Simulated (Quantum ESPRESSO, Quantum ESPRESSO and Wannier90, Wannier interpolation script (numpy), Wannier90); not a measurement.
**MnHg: cost and accuracy of the Hall conductivities**

Cheaper and tighter settings are run for MnHg. Which results move, and what do they cost?

Method: PBE, plane waves, spinors with spin–orbit coupling; Wannier interpolation, in Quantum ESPRESSO and Wannier90.

Most raw output is cut from this account.

## (1) Starting point

It takes space group Pm-3m (No. 221, cubic). Conventional cell: a = 3.315 Å, b = 3.315 Å, c = 3.315 Å, α = 90.00°, β = 90.00°, γ = 90.00°. Nearest to Mn lie 8 Hg at 2.87 Å. Nearest to Hg lie 8 Mn at 2.87 Å. Farther neighbours are not listed.

The cell is taken from the Crystallography Open Database. 

## (2) Self-consistent run, Quantum ESPRESSO

Anomalous and spin Hall currents need spin–orbit coupling here, so the states are spinors from the start. The run fixes the density and the energy scale for the windows of the Wannier step. With the coupling on, the direction of the moments lowers the symmetry and decides which components may be finite.

Starting order: parallel moments, majority spin along (0.00, 0.00, 1.00).

scf.in reads:

```
&control
  calculation = 'scf', prefix = 'w', outdir = './tmp', pseudo_dir = './pseudo'
/
&system
  ibrav = 0, nat = 2, ntyp = 2
  ecutwfc = 72
  occupations = 'smearing', smearing = 'fd', degauss = 0.003675
  nbnd = 55
  noncolin = .true., lspinorb = .true.
  starting_magnetization(1) = 0.350, angle1(1) = 0.0000, angle2(1) = 0.0000
/
&electrons
  conv_thr = 1e-09, mixing_beta = 0.4, mixing_mode = 'plain', electron_maxstep = 100
/
CELL_PARAMETERS angstrom
 3.31500000 0.00000000 0.00000000
 0.00000000 3.31500000 0.00000000
 0.00000000 0.00000000 3.31500000
ATOMIC_SPECIES
 Mn 1.0 Mn.upf
 Hg 1.0 Hg.upf
ATOMIC_POSITIONS crystal
 Mn 0.50000000 0.50000000 0.50000000
 Hg 0.00000000 0.00000000 0.00000000
K_POINTS automatic
 5 5 5 0 0 0
```

Started as:

```
> OMP_NUM_THREADS=1 mpirun -n 4 pw.x -nk 4 -in scf.in > scf.out
```

The job ended after 31 s (4 MPI ranks of Intel Xeon at 2.70GHz, shared host).

Numbers from this step:

- Fermi energy: 16.36 eV
- magnetization: 0, 0, 4.04 μB
- absolute magnetization: 4.24 μB

The run ends ferromagnetic, in the typed pattern.

## (3) Non-self-consistent run

This interface needs every point of a uniform mesh, without symmetry, and many empty states for the outer window.

nscf.in reads:

```
&control
  calculation = 'nscf', prefix = 'w', outdir = './tmp', pseudo_dir = './pseudo', verbosity = 'low'
/
&system
  ibrav = 0, nat = 2, ntyp = 2
  ecutwfc = 72
  occupations = 'smearing', smearing = 'fd', degauss = 0.003675
  nbnd = 90
  noncolin = .true., lspinorb = .true.
  starting_magnetization(1) = 0.350, angle1(1) = 0.0000, angle2(1) = 0.0000
  nosym = .true., noinv = .true.
/
&electrons
  conv_thr = 1e-09, mixing_beta = 0.4, mixing_mode = 'plain', electron_maxstep = 100, diago_full_acc = .true.
/
CELL_PARAMETERS angstrom
 3.31500000 0.00000000 0.00000000
 0.00000000 3.31500000 0.00000000
 0.00000000 0.00000000 3.31500000
ATOMIC_SPECIES
 Mn 1.0 Mn.upf
 Hg 1.0 Hg.upf
ATOMIC_POSITIONS crystal
 Mn 0.50000000 0.50000000 0.50000000
 Hg 0.00000000 0.00000000 0.00000000
K_POINTS crystal
64
 0.0000000000 0.0000000000 0.0000000000 0.01562500
 0.0000000000 0.0000000000 0.2500000000 0.01562500
 0.0000000000 0.0000000000 0.5000000000 0.01562500
 ... (the rest of the uniform mesh)
```

Started as:

```
> OMP_NUM_THREADS=1 mpirun -n 4 pw.x -nk 4 -in nscf.in > nscf.out
```

Wall time 1.8 min (4 MPI ranks); 7.3 min of CPU time.

## (4) The interface to Wannier90

Overlaps between neighbouring points give spreads and the position operator; the spin matrices serve the spin current.

pw2wan.in reads:

```
&inputpp
  outdir = './tmp', prefix = 'w', seedname = 'w'
  write_mmn = .true., write_amn = .true., write_spn = .true., spn_formatted = .true.
/
```

Started as:

```
> OMP_NUM_THREADS=1 mpirun -n 4 pw2wannier90.x -in pw2wan.in > pw2wannier90.out
```

The job ended after 26 s (4 MPI ranks).

## (5) Wannier90

The subspace is chosen for smoothness across the zone with the frozen states kept; with no localisation steps the functions are the projections of the trial orbitals on that subspace.

w.win reads:

```
num_wann = 36
num_bands = 74
exclude_bands = 1-16
dis_win_max = 51.2
dis_froz_max = 18.36
dis_num_iter = 100
dis_conv_tol = 1e-7
dis_mix_ratio = 0.8
num_iter = 0
conv_tol = 1e-6
conv_window = 4
num_print_cycles = 50
guiding_centres = true
spinors = true
spn_formatted = true
write_u_matrices = true
begin projections
f=0.500000,0.500000,0.500000:s;p;d
f=0.000000,0.000000,0.000000:s;p;d
end projections
begin unit_cell_cart
ang
 3.31500000 0.00000000 0.00000000
 0.00000000 3.31500000 0.00000000
 0.00000000 0.00000000 3.31500000
end unit_cell_cart
begin atoms_frac
Mn 0.50000000 0.50000000 0.50000000
Hg 0.00000000 0.00000000 0.00000000
end atoms_frac
mp_grid = 4 4 4
begin kpoints
 0.0000000000 0.0000000000 0.0000000000
 0.0000000000 0.0000000000 0.2500000000
 0.0000000000 0.0000000000 0.5000000000
 ... (the rest of the uniform mesh)
end kpoints
```

Started as:

```
> OMP_NUM_THREADS=1 mpirun -n 4 wannier90.x w > wannier90.out
```

This step gave:

```yaml
gauge_invariant_spread: 25.62 Å²
diagonal_spread: 3.49e-4 Å²
off_diagonal_spread: 18.80 Å²
total_spread: 44.42 Å²
```

Interpolated by postw90 (geninterp) along a path through the zone, the model misses the run's bands near the Fermi energy by 21 meV r.m.s. (160 meV at most).

## (6) Interpolation on dense meshes

Now the model is summed over the zone. Several meshes show the convergence; the finer ones use the symmetry of the state to skip equivalent points.

A script takes Wannier90's subspace and gauge as they are, with no iterations of its own, and reads the exact spin matrices. Pairs of states closer than 0.02 eV are damped in the spin and orbital sums (the key broadening serves the optics alone). Meshes are rounded to multiples of the Wannier mesh, and the results are averaged over the point group, which imposes its zeros and equalities. Vectors are given as (σ_yz, σ_zx, σ_xy). The axis is that of the majority spin, which the programs print as a positive magnetization (up less down electrons); the magnetic moment of electrons points against their spin, so papers that count along it give the other sign.

berry.in reads:

```
seed = w
model = wannier90
reduce_mesh = true
fermi_energy = 16.35900
temperature = 300
threads = 4
electrons = 19
moments = 0.000 -0.000 3.974  0.000 -0.000 -0.003
meshes = 28 28 28  64 64 64  96 96 96
outer_window = 6.43 51.2
frozen_window = 6.43 18.36
broadening = 0.05
plane = -0.5 -0.0 -0.5  1 0 0  0 0 1
plane_points = 61
node_window = 0.2
node_mesh = 14
```

Started as:

```
> python berry.py berry.in
```

It took 3.2 min on 4 threads; peak memory 0.35 GiB.

The model follows the run's bands within 1.5 eV of the Fermi energy to 21 meV r.m.s. and 160 meV at worst, inside the 50 and 400 meV that were set as limits.

On the meshes from coarse to fine the Hall conductivity along the spin axis at 300 K reads 0, 29 and 10 S/cm. The value is small, and the last step changes it by about 20.

On the meshes from coarse to fine the spin Hall component z:xy at 300 K reads 120, 130 and 127 (hbar/e) S/cm. The last step changes it by about 2 %, so at the Fermi energy the sum has settled for this model.

T = 300 K, mesh [96, 96, 96]. The anomalous Hall conductivity, xy by shift of the Fermi energy, zero at the neutral filling:

```tsv
shift of the Fermi energy (eV)	anomalous Hall conductivity, xy (S/cm)
-1.50	-130
-1.35	-153
-1.20	-183
-1.05	-235
-0.95	-308
-0.80	-368
-0.65	-272
-0.50	-240
-0.35	-181
-0.20	-63.2
-0.05	2
0.00	9.5
0.05	20.6
0.20	10.6
0.35	-98.1
0.50	-292
0.65	-593
0.80	20.5
0.95	298
1.05	-24.5
1.20	118
1.35	-200
1.50	273
```

T = 300 K, mesh [96, 96, 96]. Spin Hall conductivity, z:xy against shift of the Fermi energy, zero at the neutral filling:

```tsv
shift of the Fermi energy (eV)	spin Hall conductivity, z:xy ((hbar/e) S/cm)
-1.50	243
-1.35	172
-1.20	126
-1.05	128
-0.95	117
-0.80	173
-0.65	182
-0.50	178
-0.35	175
-0.20	159
-0.05	139
0.00	127
0.05	110
0.20	45.1
0.35	-25.8
0.50	-161
0.65	-294
0.80	-192
0.95	-201
1.05	-161
1.20	-31.5
1.35	-3
1.50	40.3
```

## (7) SCF on spinors, Quantum ESPRESSO

The chain is run anew with the cutoff, the self-consistent mesh and the top of the frozen window raised together, so their effects aren't told apart.

Starting order: parallel moments, majority spin along (0.00, 0.00, 1.00).

Edit scf.in of step 2 so:

```diff
@@ -5,3 +5,3 @@
   ibrav = 0, nat = 2, ntyp = 2
-  ecutwfc = 72
+  ecutwfc = 82
   occupations = 'smearing', smearing = 'fd', degauss = 0.003675
@@ -25,2 +25,2 @@
 K_POINTS automatic
- 5 5 5 0 0 0
+ 6 6 6 0 0 0
```

Started as:

```
> OMP_NUM_THREADS=1 mpirun -n 4 pw.x -nk 4 -in scf.in > scf.out
```

Wall time 100 s (4 MPI ranks).

Read from the output:

```yaml
fermi_energy: 16.37 eV
magnetization: 0, 0, 4.04 μB
absolute_magnetization: 4.26 μB
```

The run ends ferromagnetic, in the typed pattern.

Against the run before, the free energy moves by -102 meV an atom.

## (8) Wannier90

Wannier90 is run for this member, with no localisation steps.

Edit w.win of step 5 so:

```diff
@@ -3,4 +3,4 @@
 exclude_bands = 1-16
-dis_win_max = 51.2
-dis_froz_max = 18.36
+dis_win_max = 51.23
+dis_froz_max = 19.37
 dis_num_iter = 100
```

Started as:

```
> OMP_NUM_THREADS=1 mpirun -n 4 wannier90.x w > wannier90.out
```

This step gave:

```yaml
gauge_invariant_spread: 25.88 Å²
diagonal_spread: 5.45e-4 Å²
off_diagonal_spread: 19.04 Å²
total_spread: 44.92 Å²
```

Interpolated by postw90 (geninterp) along a path through the zone, the model misses the run's bands near the Fermi energy by 16 meV r.m.s. (91 meV at most).

## (9) Sums over the zone

The same sums are made on Wannier90's model.

berry.in reads:

```
seed = w
model = wannier90
reduce_mesh = true
fermi_energy = 16.37149
temperature = 300
threads = 4
electrons = 19
moments = -0.000 0.000 3.979  0.000 -0.000 -0.014
meshes = 28 28 28  64 64 64  96 96 96
outer_window = 6.43 51.23
frozen_window = 6.43 19.37
broadening = 0.05
plane = -0.5 -0.0 -0.5  1 0 0  0 0 1
plane_points = 61
node_window = 0.2
node_mesh = 14
```

Started as:

```
> python berry.py berry.in
```

Run time: 3 min. Hardware: 4 threads; peak memory 0.36 GiB.

Counting electrons on the dense mesh moves the Fermi energy by -63 meV from the typed one; the mesh and smearing of the self-consistent run and the miss of the model all enter. All sums of the script use the moved value.

The model follows the run's bands within 1.5 eV of the Fermi energy to 16 meV r.m.s. and 91 meV at worst, inside the 50 and 400 meV that were set as limits.

On the meshes from coarse to fine the Hall conductivity along the spin axis at 300 K reads 7, 8 and -3 S/cm. The value is small, and the last step changes it by about 11.

On the meshes from coarse to fine the spin Hall component z:xy at 300 K reads 110, 110 and 107 (hbar/e) S/cm. The last step changes it by about 3 %, so at the Fermi energy the sum has settled for this model.

## (10) SCF on spinors, Quantum ESPRESSO

The chain is run anew with the cutoff, the self-consistent mesh, the Wannier mesh and the top of the frozen window raised together, so their effects aren't told apart.

Starting order: parallel moments, majority spin along (0.00, 0.00, 1.00).

Edit scf.in of step 7 so:

```diff
@@ -5,3 +5,3 @@
   ibrav = 0, nat = 2, ntyp = 2
-  ecutwfc = 82
+  ecutwfc = 96
   occupations = 'smearing', smearing = 'fd', degauss = 0.003675
@@ -25,2 +25,2 @@
 K_POINTS automatic
- 6 6 6 0 0 0
+ 8 8 8 0 0 0
```

Started as:

```
> OMP_NUM_THREADS=1 mpirun -n 4 pw.x -nk 4 -in scf.in > scf.out
```

It took 2.7 min on 4 MPI ranks; 11 min of CPU time.

This step gave:

```
Fermi energy           : 16.29 eV
magnetization          : 0, 0, 3.94 μB
absolute magnetization : 4.22 μB
```

The run ends ferromagnetic, in the typed pattern.

Against the run before, the free energy moves by -16 meV an atom.

## (11) Wannier90

Edit w.win of step 8 so:

```diff
@@ -3,4 +3,4 @@
 exclude_bands = 1-16
-dis_win_max = 51.23
-dis_froz_max = 19.37
+dis_win_max = 53.16
+dis_froz_max = 20.29
 dis_num_iter = 100
@@ -30,7 +30,7 @@
 end atoms_frac
-mp_grid = 4 4 4
+mp_grid = 5 5 5
 begin kpoints
  0.0000000000 0.0000000000 0.0000000000
- 0.0000000000 0.0000000000 0.2500000000
- 0.0000000000 0.0000000000 0.5000000000
+ 0.0000000000 0.0000000000 0.2000000000
+ 0.0000000000 0.0000000000 0.4000000000
  ... (the rest of the uniform mesh)
```

Started as:

```
> OMP_NUM_THREADS=1 mpirun -n 4 wannier90.x w > wannier90.out
```

Numbers from this step:

| Property | Result |
| --- | --- |
| gauge-invariant spread | 26.21 Å² |
| diagonal spread | 2.45e-4 Å² |
| off-diagonal spread | 19.68 Å² |
| total spread | 45.90 Å² |

Interpolated by postw90 (geninterp) along a path through the zone, the model misses the run's bands near the Fermi energy by 24 meV r.m.s. (127 meV at most).

## (12) Sums over the zone

berry.in reads:

```
seed = w
model = wannier90
reduce_mesh = true
fermi_energy = 16.29313
temperature = 300
threads = 4
electrons = 19
moments = 0.000 0.000 3.932  -0.000 -0.000 -0.032
meshes = 30 30 30  65 65 65  95 95 95
outer_window = 6.45 53.16
frozen_window = 6.45 20.29
broadening = 0.05
plane = -0.5 -0.0 -0.5  1 0 0  0 0 1
plane_points = 61
node_window = 0.2
node_mesh = 14
```

Started as:

```
> python berry.py berry.in
```

Wall time 3.1 min (4 threads); peak memory 0.6 GiB; 11 min of CPU time.

The model follows the run's bands within 1.5 eV of the Fermi energy to 24 meV r.m.s. and 127 meV at worst, inside the 50 and 400 meV that were set as limits.

On the meshes from coarse to fine the Hall conductivity along the spin axis at 300 K reads -61, -40 and -49 S/cm. The last step changes it by about 18 %, so the sum is not converged.

On the meshes from coarse to fine the spin Hall component z:xy at 300 K reads 97, 108 and 106 (hbar/e) S/cm. The last step changes it by about 3 %.

## (13) Trends

```tsv
run	Hall conductivity along the spin axis (S/cm)	spin Hall conductivity ((hbar/e) S/cm)	miss along the path near the Fermi energy, r.m.s. (eV)
979.6 eV, SCF 5×5×5, Wannier 4×4×4	10	127	0.0212
1115.7 eV, SCF 6×6×6, Wannier 4×4×4	-3	107	0.0159
1306.1 eV, SCF 8×8×8, Wannier 5×5×5	-49	106	0.024
```

The runs together. The anomalous Hall conductivity by shift of the Fermi energy, zero at the neutral filling:

```tsv
shift of the Fermi energy (eV)	979.6 eV, SCF 5×5×5, Wannier 4×4×4 (S/cm)	1115.7 eV, SCF 6×6×6, Wannier 4×4×4 (S/cm)	1306.1 eV, SCF 8×8×8, Wannier 5×5×5 (S/cm)
-1.50	-130	-125	-124
-1.40	-120	-138	-139
-1.35	-153	-158	-151
-1.25	-191	-200	-177
-1.20	-183	-205	-188
-1.10	-188	-197	-241
-1.00	-273	-260	-268
-0.95	-308	-290	-286
-0.85	-361	-369	-363
-0.75	-378	-392	-393
-0.70	-342	-365	-405
-0.60	-230	-251	-306
-0.55	-233	-250	-270
-0.45	-232	-246	-262
-0.35	-181	-187	-215
-0.30	-138	-147	-176
-0.20	-63.2	-80.3	-115
-0.10	-14	-35.4	-73.6
-0.05	2	-16.6	-59.4
0.00	9.5	-3.4	-49.4
0.05	20.6	9.9	-43.2
0.10	28.2	22.8	-41
0.20	10.6	28.7	-48.1
0.30	-61.3	-117	-121
0.35	-98.1	-123	-129
0.45	-214	-251	-277
0.55	-388	-326	-395
0.60	-496	-360	-444
0.70	-572	-342	-446
0.75	-320	-33.9	-136
0.85	200	379	245
0.95	298	274	265
1.00	124	116	96.7
1.10	113	148	51.9
1.20	118	-28	-116
1.25	-57.3	-158	-364
1.35	-200	233	-191
1.40	54.5	491	149
1.50	273	391	226
```

## (14) Summary of results

```yaml
hall_conductivity_along_the_spin_axis_979p6_ev_scf_5x5x5_wannier_4x4x4: 10 S/cm
hall_conductivity_along_the_spin_axis_1115p7_ev_scf_6x6x6_wannier_4x4x4: -3 S/cm, in doubt
hall_conductivity_along_the_spin_axis_1306p1_ev_scf_8x8x8_wannier_5x5x5: -49 S/cm, in doubt
```

What this shows: From the first to the last of the runs compared the Hall conductivity along the spin axis goes from 10 to -49 S/cm; the last two still differ by 46, so even the tightest is not shown to be converged. In doubt for 1115.7 eV, SCF 6×6×6, Wannier 4×4×4: the Hall value (on the coarsest mesh the averaging over the point group removed a part that isn't small against it). In doubt for 1306.1 eV, SCF 8×8×8, Wannier 5×5×5: the Hall value (not converged in the mesh). The spin Hall value goes 127 → 107 → 106. The net moment goes 4.04 → 4.04 → 3.94 μB, and the miss along the path 21 → 16 → 24 meV. Only the intrinsic part is computed; wherever there are carriers, scattering adds side-jump and skew parts of either sign. The typed magnetic state was kept; it was not shown to be the lowest, and a real sample may order otherwise.

[Logs and program files are shortened in this print: banners, set-up blocks, solver, clock and traceback lines can be left out without a mark of their own.]

[Logs are printed without paths, hosts, clocks, repeated set-up lines and the standing remarks that a program may print on its own settings, such as how far it seeks lower states.]

[Hosts, paths, dates, database ids (printed as entryN), source tags and the programs' standing remarks are cut or masked in the printed files.]

[Where a cell is said to come from a database of computed structures, the database is the Materials Project.]

[Lattice constants of own cells that a recipe calls measured were typed without a cited source.]

[This study's Quantum ESPRESSO runs used version 7.5.]
